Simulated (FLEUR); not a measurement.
Computed results, one entry a study.

```xyz
6
Lattice="3.877 0.000 0.000 0.000 3.877 0.000 0.000 0.000 7.322" Properties=species:S:1:pos:R:3 pbc="T T T" subject="Collinear magnetic orders of NaFeAs with FLEUR" method="PBEsol; all-electron FLAPW, Dirac cores, scalar-relativistic bands" program="FLEUR MaX-R8.1" settings_of_one_run="kmax 3.6 1/bohr, gmax 10.8 1/bohr, muffin tin radii Na: 2.8, Fe: 2.3, As: 2.3 bohr, lmax Na: [10, 8], Fe: [8, 6], As: [8, 6], hist occupations, smearing width 0.03 eV, mixer Anderson, mixing 0.05, max iterations 90, stop 2.00e-5 me/bohr³, collinear spin, 8×8×4 k-mesh, mesh matched on, starting moments 0 0 2.8 -2.8 0 0 μB" cost="3 runs, 6.2 min in all on 4 MPI ranks of Intel Xeon Platinum 8488C (Sapphire Rapids), shared host (the runs of this entry)" notes="Only 3 starts were tried; other patterns of signs, canted and longer-period orders were not." lowest_state_found="antiferromagnetic (initial antiferro +-)" largest_site_spin_moment="2.26 μB" next_finished_state="ferromagnetic, with opposed induced moments, 47.6 meV a seeded atom higher" energy_gained_by_spin_polarisation="264 meV a seeded atom"
Na    0.000    1.938    2.615
Na    1.938    0.000    4.707
Fe    0.000    0.000    0.000
Fe    1.938    1.938    0.000
As    1.938    0.000    1.565
As    0.000    1.938    5.757
```

[Logs and program files are shortened in this print: banners, set-up blocks, solver, clock and traceback lines can be left out without a mark of their own.]

[Logs are printed without paths, hosts, clocks, repeated set-up lines and the standing remarks that a program may print on its own settings, such as how far it seeks lower states.]

[Hosts, paths, dates, database ids (printed as entryN), source tags and the programs' standing remarks are cut or masked in the printed files.]

[Where a cell is said to come from a database of computed structures, the database is the Materials Project.]
